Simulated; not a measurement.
## Formation energy and levels of the substitutional impurity Al_Si in SiO2 (P3_121)

Charge states of Al_Si in SiO2 (P3_121), set against the band edges. Model: a cell of 72 host atoms with 1 Si taken out and 1 Al put in.

Calculated with an electronic-structure code; place-levels on r2SCAN runs: charge-transition levels and formation energies with image-charge correction and potential alignment at the atomic sites; PAW set soft_1.

### 1. Set-up

The cell holds 72 atoms: 23 Si, 48 O and 1 Al. Cell: a = 9.842 Å, b = 9.842 Å, c = 10.833 Å, α = 90.0°, β = 90.0°, γ = 120.0°. It derives from SiO2 (space group P3_121). Nearest the centre at fractional (0.266, 0.266, 0.500): Al10 at 0.00 Å, O9 at 1.61 Å, O14 at 1.61 Å, O16 at 1.62 Å, O4 at 1.62 Å, Si30 at 3.06 Å, Si38 at 3.06 Å, Si12 at 3.06 Å.

As a file:

```xyz
72
Lattice="9.8422 0.0000 0.0000 -4.9211 8.5236 0.0000 0.0000 0.0000 10.8331" Properties=species:S:1:pos:R:3 pbc="T T T"
Si    1.3066    2.2631    0.0000
Si   -1.1539    1.9987    3.6110
Si    2.3079    0.0000    1.8055
O     0.3072    1.7610    4.2497
O     0.7818    3.6474    0.6387
O    -1.0891    3.1152    2.4442
O     1.3715    1.1466    1.1668
O     3.2424    0.6144    2.9723
O     2.7678    2.5008    4.7778
Al    1.3066    2.2631    5.4165
Si   -1.1539    1.9987    9.0276
Si    2.3079    0.0000    7.2220
O     0.3072    1.7610    9.6663
O     0.7818    3.6474    6.0552
O    -1.0891    3.1152    7.8608
O     1.3715    1.1466    6.5833
O     3.2424    0.6144    8.3889
O     2.7678    2.5008   10.1944
Si   -1.1539    6.5249    0.0000
Si   -3.6145    6.2605    3.6110
Si   -0.1527    4.2618    1.8055
O    -2.1533    6.0228    4.2497
O    -1.6787    7.9092    0.6387
O    -3.5496    7.3770    2.4442
O    -1.0891    5.4084    1.1668
O     0.7818    4.8762    2.9723
O     0.3072    6.7626    4.7778
Si   -1.1539    6.5249    5.4165
Si   -3.6145    6.2605    9.0276
Si   -0.1527    4.2618    7.2220
O    -2.1533    6.0228    9.6663
O    -1.6787    7.9092    6.0552
O    -3.5496    7.3770    7.8608
O    -1.0891    5.4084    6.5833
O     0.7818    4.8762    8.3889
O     0.3072    6.7626   10.1944
Si    6.2277    2.2631    0.0000
Si    3.7672    1.9987    3.6110
Si    7.2290    0.0000    1.8055
O     5.2283    1.7610    4.2497
O     5.7029    3.6474    0.6387
O     3.8320    3.1152    2.4442
O     6.2926    1.1466    1.1668
O     8.1635    0.6144    2.9723
O     7.6889    2.5008    4.7778
Si    6.2277    2.2631    5.4165
Si    3.7672    1.9987    9.0276
Si    7.2290    0.0000    7.2220
O     5.2283    1.7610    9.6663
O     5.7029    3.6474    6.0552
O     3.8320    3.1152    7.8608
O     6.2926    1.1466    6.5833
O     8.1635    0.6144    8.3889
O     7.6889    2.5008   10.1944
Si    3.7672    6.5249    0.0000
Si    1.3066    6.2605    3.6110
Si    4.7684    4.2618    1.8055
O     2.7678    6.0228    4.2497
O     3.2424    7.9092    0.6387
O     1.3715    7.3770    2.4442
O     3.8320    5.4084    1.1668
O     5.7029    4.8762    2.9723
O     5.2283    6.7626    4.7778
Si    3.7672    6.5249    5.4165
Si    1.3066    6.2605    9.0276
Si    4.7684    4.2618    7.2220
O     2.7678    6.0228    9.6663
O     3.2424    7.9092    6.0552
O     1.3715    7.3770    7.8608
O     3.8320    5.4084    6.5833
O     5.7029    4.8762    8.3889
O     5.2283    6.7626   10.1944
```

Screening for the image-charge correction: ε∞ = (2.49, 2.49, 2.52), ε0 = (4.64, 4.64, 4.86), computed on the host (DFPT, PBEsol, on the r2SCAN cell), and a cell off the functional's own equilibrium shifts the ionic part.

The cell's shortest repeat is 9.8 Å.

### 2. The runs of each charge state

Levels follow from differences of total energies between charge states, each relaxed by itself.

Random displacements of about 0.05 Å break the site symmetry at the start, so that the relaxation can reach a distorted minimum if there is one. Forces are taken at one point at (¼, ¼, ¼). The cell holds 1 electron more than the neutral one, with a uniform background that keeps it neutral on the whole.

The sampling was tested on the host first: at the k-points planned (1x1x1 shifted 0.25 0.25 0.25) its energy lies 0.000 eV an atom from the dense-mesh value, under the bound of 0.02 eV set for this test; that bounds the host's error, not the defect's.

One of the inputs; charge, spin and start change from state to state.

Contents of qm1.relax/input.yaml:

```yaml
crystal:
  lattice:
    - [4.92110207, 0.0, 0.0]
    - [-2.46055103, 4.2617994, 0.0]
    - [0.0, 0.0, 5.41653476]
  atoms:
    - { symbol: Si, position: [0.53102872, 0.53102872, 0.0] }
    - { symbol: Si, position: [0.0, 0.46897128, 0.66666667] }
    - { symbol: Si, position: [0.46897128, 0.0, 0.33333333] }
    - { symbol: O, position: [0.26903805, 0.413213, 0.78458424] }
    - { symbol: O, position: [0.586787, 0.85582505, 0.11791757] }
    - { symbol: O, position: [0.14417495, 0.73096195, 0.4512509] }
    - { symbol: O, position: [0.413213, 0.26903805, 0.21541576] }
    - { symbol: O, position: [0.73096195, 0.14417495, 0.5487491] }
    - { symbol: O, position: [0.85582505, 0.586787, 0.88208243] }
  supercell: [2, 2, 2]
  defects: [{ substitution: { at: 9, symbol: Al } }]
total_charge: -1
basis:
  ecutwfc: 500
  xc_grid: 2
hamiltonian:
  xc: r2scan
  pseudopotentials: { kind: paw, paw: { folder: soft_1 } }
kpoints:
  mp_grid: { grid: [1, 1, 1], shift: [0.25, 0.25, 0.25] }
scf:
  occupations: { method: fixed }
  max_iter: 60
output:
  forces: true
  charged_corrections: { epsilon: [2.49, 2.49, 2.52], static_epsilon: [4.64, 4.64, 4.86] }
relax:
  f_tol: 0.02
  max_steps: 80
  random_displacement: { amplitude: 0.05, seed: 2536 }
checkpoint:
  write: "../qm1.relax.run"
  compress: false
  write_wavefunctions: true
  write_every: 100000
```

Command:

```sh
> dft run input.yaml --threads 8 --pin off --max-ram 22609MiB --backend cpu --events-out ev --progress --plain --runs-dir out
```

The relaxed structure is kept and the sampling changed to a 2×2×2 shifted mesh.

The run of this state that the levels use, under r2SCAN:

Contents of qm1.point/input.yaml:

```yaml
crystal:
  checkpoint: "../qm1.relax.run"
  host: checkpoint
total_charge: -1
basis:
  ecutwfc: 500
  xc_grid: 2
hamiltonian:
  xc: r2scan
  pseudopotentials: { kind: paw, paw: { folder: soft_1 } }
kpoints:
  mp_grid: { grid: [2, 2, 2], shift: [0.5, 0.5, 0.5] }
scf:
  occupations: { method: fermi_dirac, width: 0.01 }
  max_iter: 60
output:
  forces: true
  eigenvalues: true
  charged_corrections:
    epsilon: [2.49, 2.49, 2.52]
    static_epsilon: [4.64, 4.64, 4.86]
    defect_position: [0.265514, 0.265514, 0.5]
  eigenstates: { localisation: true }
  populations: true
  band_densities: [{ bands: [v1, v1] }, { bands: [c1, c1] }]
  write_density: true
  write_potential: true
  volumetric_format: npy
  elf: true
checkpoint:
  read: "../qm1.relax.run"
  write: "../qm1.point.run"
  compress: false
  write_wavefunctions: false
  write_every: 100000
```

Relaxations under r2SCAN at one point at (¼, ¼, ¼); times on 8 threads of Arm Neoverse V2, shared host:

| charge | moment (μB) | occupations | outcome | steps | largest displacement against the far atoms (Å) | time |
| --- | --- | --- | --- | --- | --- | --- |
| −1 | 0 | fixed | converged | 5 | 0.20 | 63 s |
| 0 | 1 | fixed | converged | 8 | 0.18 | 3.9 min |
| +1 | 0 | fixed | not converged | - | - | 40 s |
| +1 | 0 | fermi-dirac | converged | 7 | 0.17 | 1.9 min |
| +1 | 2 | fixed | converged | 12 | 0.20 | 6.1 min |

Single points under r2SCAN at a 2×2×2 shifted mesh; times on 8 threads of Arm Neoverse V2, shared host:

| charge | moment (μB) | occupations | outcome | time |
| --- | --- | --- | --- | --- |
| −1 | 0 | fermi-dirac | converged | 61 s |
| 0 | 1 | fermi-dirac | converged | 3.6 min |
| +1 | 0 | fermi-dirac | converged | 1.7 min |
| +1 | 2 | fermi-dirac | converged | 3.4 min |

Distances (Å) from Al10 to the nearest atoms after relaxation with r2SCAN:

| charge | moment (μB) | 1. | 2. | 3. | 4. | 5. | 6. |
| --- | --- | --- | --- | --- | --- | --- | --- |
| −1 | 0 | O 1.73 | O 1.73 | O 1.74 | O 1.74 | Si 3.08 | Si 3.08 |
| 0 | 1 | O 1.72 | O 1.72 | O 1.74 | O 1.74 | Si 3.11 | Si 3.12 |
| +1 | 0 | O 1.73 | O 1.73 | O 1.73 | O 1.73 | Si 3.12 | Si 3.12 |
| +1 | 2 | O 1.73 | O 1.73 | O 1.73 | O 1.74 | Si 3.14 | Si 3.14 |

### 3. place-levels, r2SCAN

A charged cell interacts with its images and the background, and its potential has another zero than the host's. place-levels removes the first by a point-charge model, screened by the static dielectric constant since the ions have relaxed around the charge, and the second by comparing potentials at atoms far from the defect.

The host is a run of the defect-free crystal in the same cutoffs, grids and k-points, so that basis and sampling errors cancel in part in the differences. The host is run in a cell of 9 atoms on a matching mesh. Its band edges are searched through the zone by a band path, so the gap is smaller than, or equal to, that on the mesh. Chemical potentials are energies per atom of Si (diamond) and Al (fcc), run with the same functional and cutoff.

Contents of levels.point.yaml:

```yaml
host:
  run: host.point.run
states: [qm1.point.run, q0_M1.point.run, qp1.point.run, qp1_M2.point.run]
geometry_from:
  qm1.point.run: qm1.relax.run
  q0_M1.point.run: q0_M1.relax.run
  qp1.point.run: qp1.relax_smeared.run
  qp1_M2.point.run: qp1_M2.relax.run
  host.point.run: host.relax.run
chemical_potentials:
  Si:
    energy: -639.06578
    dataset: <sha256 of the dataset>
  Al:
    energy: -540.418346
    dataset: <sha256 of the dataset>
epsilon: [2.49, 2.49, 2.52]
static_epsilon: [4.64, 4.64, 4.86]
vertical:
  - { from: qm1.point.run, to: qm1.point_neutral.run }
  - { from: qp1.point.run, to: qp1.point_neutral.run }
  - { from: qp1_M2.point.run, to: qp1_M2.point_neutral.run }
```

Command:

```sh
> dft place-levels levels.point.yaml -- --threads 8 --pin off --max-ram 22609MiB
```

Numbers of over 12 decimals in the logs are rounded to 6 here.

The log of the run:

```text
[... repeated set-up lines and file paths are left out, and long positions are rounded to six places ...]
(+1/0) 0.000 eV above the valence edge (-0.196 eV without the band-filling correction), 6.602 eV under the conduction edge
(0/-1) 0.824 eV above the valence edge, 5.778 eV under the conduction edge
formation energy of charge +1: +2.837 eV with the Fermi level at the valence edge
formation energy of charge 0: +2.837 eV with the Fermi level at the valence edge
formation energy of charge -1: +3.660 eV with the Fermi level at the valence edge
vertical -1 to 0: no energy, since no alignment is typed
  the change from vertical[0].from (qm1.point.run) to vertical[0].to (qm1.point_neutral.run): by its potential at epsilon [2.49, 2.49, 2.52] it stands at 0.266 0.266 0.500, with an rms radius of about 3.2 Å (1.6 1.6 2.3 Å across the planes of the cell's [...]
vertical +1 to 0: no energy, since no alignment is typed
  the change from vertical[1].from (qp1.point.run) to vertical[1].to (qp1.point_neutral.run): by its potential at epsilon [2.49, 2.49, 2.52] it is spread over the cell along a vector, with an rms radius of about 6.6 Å (2.8 2.8 5.2 Å across the planes of the [...]
vertical +1 to 0: no energy, since no alignment is typed
  the change from vertical[2].from (qp1_M2.point.run) to vertical[2].to (qp1_M2.point_neutral.run): by its potential at epsilon [2.49, 2.49, 2.52] it stands at 0.319 0.323 0.494, with an rms radius of about 3.9 Å (1.9 1.9 2.8 Å across the planes of the cell's [...]
  edges by r2scan, gap 6.602 eV; the host is sampled to repeats of 19.68 Å
  the defect's cells are sampled to repeats of 19.68 Å, like sampling
  charge +1: -42622.7333 eV with its correction of +0.233 eV, at epsilon [4.64, 4.64, 4.86], aligned at sites: -0.2153 eV, mean over 31 atomic sites at or beyond 4.92 Å from the defect at [0.2655, 0.2655, 0.5000], with -0.001115 for the charge's moments and [...]
  states[3] (qp1_M2.point.run): levels filled in part (TS 0.003 eV): its energy is of no whole electron's
  charge 0: +0.000 eV for its dipole among its images, +0.000 omitted
  charge -1: -42618.0850 eV with its correction of +0.429 eV, at epsilon [4.64, 4.64, 4.86], aligned at sites: +0.0186 eV, mean over 31 atomic sites at or beyond 4.92 Å from the defect at [0.2655, 0.2655, 0.5000], with +0.005010 for the charge's moments and [...]
  charge +1: states[2] (qp1.point.run) stands 0.129 eV higher, with a moment of 0.00 μB against 2.00
  states[2] (qp1.point.run): levels filled in part (TS 0.022 eV): its energy is of no whole electron's
  of states[3] (qp1_M2.point.run): it parts from the run at its places by a charge that spreads by about 2.8 Å along one vector (1.9 Å or more is wide), by its potential at epsilon [2.49, 2.49, 2.52], taken for that of held ions (one typed too small widens [...]
  of states[1] (q0_M1.point.run): its displacements don't fall off away from the defect: farther atoms stand 0.037 Å off the host's places. [...]
  of states[0] (qm1.point.run): it parts from the run at its places by a charge that spreads by about 2.3 Å along one vector (1.9 Å or more is wide), by its potential at epsilon [2.49, 2.49, 2.52], taken for that of held ions (one typed too small widens it), [...]
  of states[2] (qp1.point.run): it parts from the run at its places by a charge that spreads by about 5.2 Å along one vector (1.9 Å or more is wide), by its potential at epsilon [2.49, 2.49, 2.52], taken for that of held ions (one typed too small widens it), [...]
  of vertical[0].from (qm1.point.run): its displacements don't fall off away from the defect: farther atoms stand 0.037 Å off the host's places. [...]
  vertical[0].to (qm1.point_neutral.run): levels filled in part (TS 0.002 eV): its energy is of no whole electron's
  of vertical[0].to (qm1.point_neutral.run): its displacements don't fall off away from the defect: farther atoms stand 0.037 Å off the host's places. [...]
  vertical[1].from (qp1.point.run): levels filled in part (TS 0.022 eV): its energy is of no whole electron's
  of vertical[1].from (qp1.point.run): its displacements don't fall off away from the defect: farther atoms stand 0.045 Å off the host's places. [...]
  of vertical[1].to (qp1.point_neutral.run): its displacements don't fall off away from the defect: farther atoms stand 0.045 Å off the host's places. [...]
  vertical[2].from (qp1_M2.point.run): levels filled in part (TS 0.003 eV): its energy is of no whole electron's
  of vertical[2].from (qp1_M2.point.run): its displacements don't fall off away from the defect: farther atoms stand 0.047 Å off the host's places. [...]
  of vertical[2].to (qp1_M2.point_neutral.run): its displacements don't fall off away from the defect: farther atoms stand 0.047 Å off the host's places. [...]
```

Wall time 0.91 s (8 threads of Arm Neoverse V2, shared host).

Levels between the charges placed, in eV above the valence top:

|  | gap (eV) | (+1/0) | (0/−1) |
| --- | --- | --- | --- |
| r2SCAN | 6.60 | 0.00 | 0.82 |

Corrections by state:

| charge | moment (μB) | image terms and alignment (eV) | band filling (eV) | ε used | over the lowest of its charge, as the program ranks them, band filling apart (eV) |
| --- | --- | --- | --- | --- | --- |
| +1 | 2.0 | 0.233 | -0.196 | principal values (4.64, 4.64, 4.86) | 0.000 |
| 0 | 1.0 | 0.000 | - | - | 0.000 |
| −1 | 0.0 | 0.429 | - | principal values (4.64, 4.64, 4.86) | 0.000 |
| +1 | 0.0 | 0.173 | - | principal values (4.64, 4.64, 4.86) | 0.129 |

The charged structures listed were also run neutral, and place-levels reads from each pair, by the potential or the spins, how wide the charge is by which they differ; that can be the carrier of either run.

| charge | rms radius (Å) | spread where it is widest against the cell (Å) | wide from (Å) | reading |
| --- | --- | --- | --- | --- |
| +1 | 3.9 | 2.80 | 1.88 | wide |
| −1 | 3.2 | 2.25 | 1.88 | wide |

The neutral runs of these pairs need not share the spin of the lowest neutral state, and very wide values only mean spread over the cell.

From the program's caveats on the states, each cut to its opening words:

- charge +1 (2 μB): it parts from the run at its places by a charge that spreads by about 2.8 Å along one vector (1.9 Å or more is wide), by its potential at epsilon [2.49, 2.49, [...]
- charge +1 (2 μB): a band-filling correction moves a carrier to the host's band edge, which changes its energy by -0.196 eV
- charge +1 (2 μB): its displacements don't fall off away from the defect: farther atoms stand 0.047 Å off the host's places
- charge +1 (2 μB), 0 (1 μB): flagged: stability check not made
- charge 0 (1 μB), −1: its displacements don't fall off away from the defect: farther atoms stand 0.037 Å off the host's places
- charge −1: it parts from the run at its places by a charge that spreads by about 2.3 Å along one vector (1.9 Å or more is wide), by its potential at epsilon [2.49, 2.49, [...]
- charge +1: it parts from the run at its places by a charge that spreads by about 5.2 Å along one vector (1.9 Å or more is wide), by its potential at epsilon [2.49, 2.49, [...]
- charge +1: its alignment with the host at atomic sites is doubtful: the mean over the far sites moves by +0.0758 eV from their farther parts to their nearer, more than [...]
- charge +1: its displacements don't fall off away from the defect: farther atoms stand 0.045 Å off the host's places

The host's formation energy from the elements is -3.018 eV per atom; it sets how far the chemical potentials can move.

Limit set by the element alone; other compounds of these elements are not counted. Chemical potentials from the elements' reference states: O 0.00 eV, Si -9.06 eV, Al 0.00 eV. Formation energy by charge state (O-rich; gap 6.60 eV):

| charge | at valence top (eV) | at conduction bottom (eV) | correction included (eV) |
| --- | --- | --- | --- |
| +1 | -6.22 | 0.38 | 0.04 |
| 0 | -6.22 | -6.22 | 0.00 |
| −1 | -5.39 | -12.00 | 0.43 |

(Fermi level (eV), lowest formation energy (eV)): (0.00, -6.22), (0.60, -6.22), (1.20, -6.59), (1.80, -7.19), (2.40, -7.79), (3.00, -8.39), (3.60, -9.00), (4.20, -9.60), (4.80, -10.20), (5.40, -10.80), (6.00, -11.40), (6.60, -12.00)

Limit set by the element alone; other compounds of these elements are not counted. Chemical potentials from the elements' reference states: Si 0.00 eV, O -4.53 eV, Al 0.00 eV. Formation energy by charge state (Si-rich; gap 6.60 eV):

| charge | at valence top (eV) | at conduction bottom (eV) | correction included (eV) |
| --- | --- | --- | --- |
| +1 | 2.84 | 9.44 | 0.04 |
| 0 | 2.84 | 2.84 | 0.00 |
| −1 | 3.66 | -2.94 | 0.43 |

```csv
Fermi level (eV),lowest formation energy (eV)
0.00,2.84
0.60,2.84
1.20,2.46
1.80,1.86
2.40,1.26
3.00,0.66
3.60,0.06
4.20,-0.54
4.80,-1.14
5.40,-1.74
6.00,-2.34
6.60,-2.94
```

### 4. Results

```json
{
  "gap of the host": "6.60 eV (r2SCAN)",
  "level (plus 1/0)": "0.00 eV above the valence top (-0.20 eV above the valence top without the band-filling term)",
  "level (0/minus 1)": "0.82 eV above the valence top",
  "lowest of the charges placed, just above the valence top (0.02 eV)": "0",
  "lowest of the charges placed, just below the conduction bottom (0.02 eV)": "−1",
  "lowest formation energy at mid-gap of the charges run, O-rich": "-8.70 eV",
  "lowest formation energy at mid-gap of the charges run, Si-rich": "0.36 eV"
}
```

What this shows: Of the charges placed (−1, 0 and +1), the lowest changes at 0.82 eV (0/−1) above the valence top, in a gap of 6.60 eV. Charges below −1 were not placed, so these runs say nothing of levels that involve them. States placed: +1 at 2 μB and 0 μB; 0 at 1 μB; −1 at 0 μB. Other spin states or structures, where not listed, weren't placed. The program finds carriers beyond a band edge of the host and adds a band-filling term at charge +1 (-0.20 eV); steps to such a charge show no bound level, and a defect level inside a band would be read the same way. Al is taken at its element; compounds, which aren't counted here, bound the chemical potentials and would shift these formation energies. The lowest formation energy (O-rich) is negative across the gap, so the defect would form by itself: these chemical potentials lie beyond what competing compounds allow, or the host is unstable against it. The program doubts the alignment of potentials for at least one state, a sign that the cell is small. Limits: r2SCAN makes the gap too small and tends to spread out bound carriers; where a gas molecule sets a chemical potential or the host's formation energy, its binding is uncorrected.

[Logs are printed without paths, hosts, clocks, repeated set-up lines and the standing remarks that a program may print on its own settings, such as how far it seeks lower states.]

[Hosts, paths, dates, database ids (printed as entryN), source tags and the programs' standing remarks are cut or masked in the printed files.]

[Where a table of states has a column of steps, it counts the stored structures, which are thinned; the runs took as many ionic steps or more.]

[A defect's name tells the site on which it was built; relaxed atoms can leave that site.]

[For some hosts the program warned that the k-mesh of the response run may be too coarse for force constants and the static dielectric constant; such warnings are not shown here.]
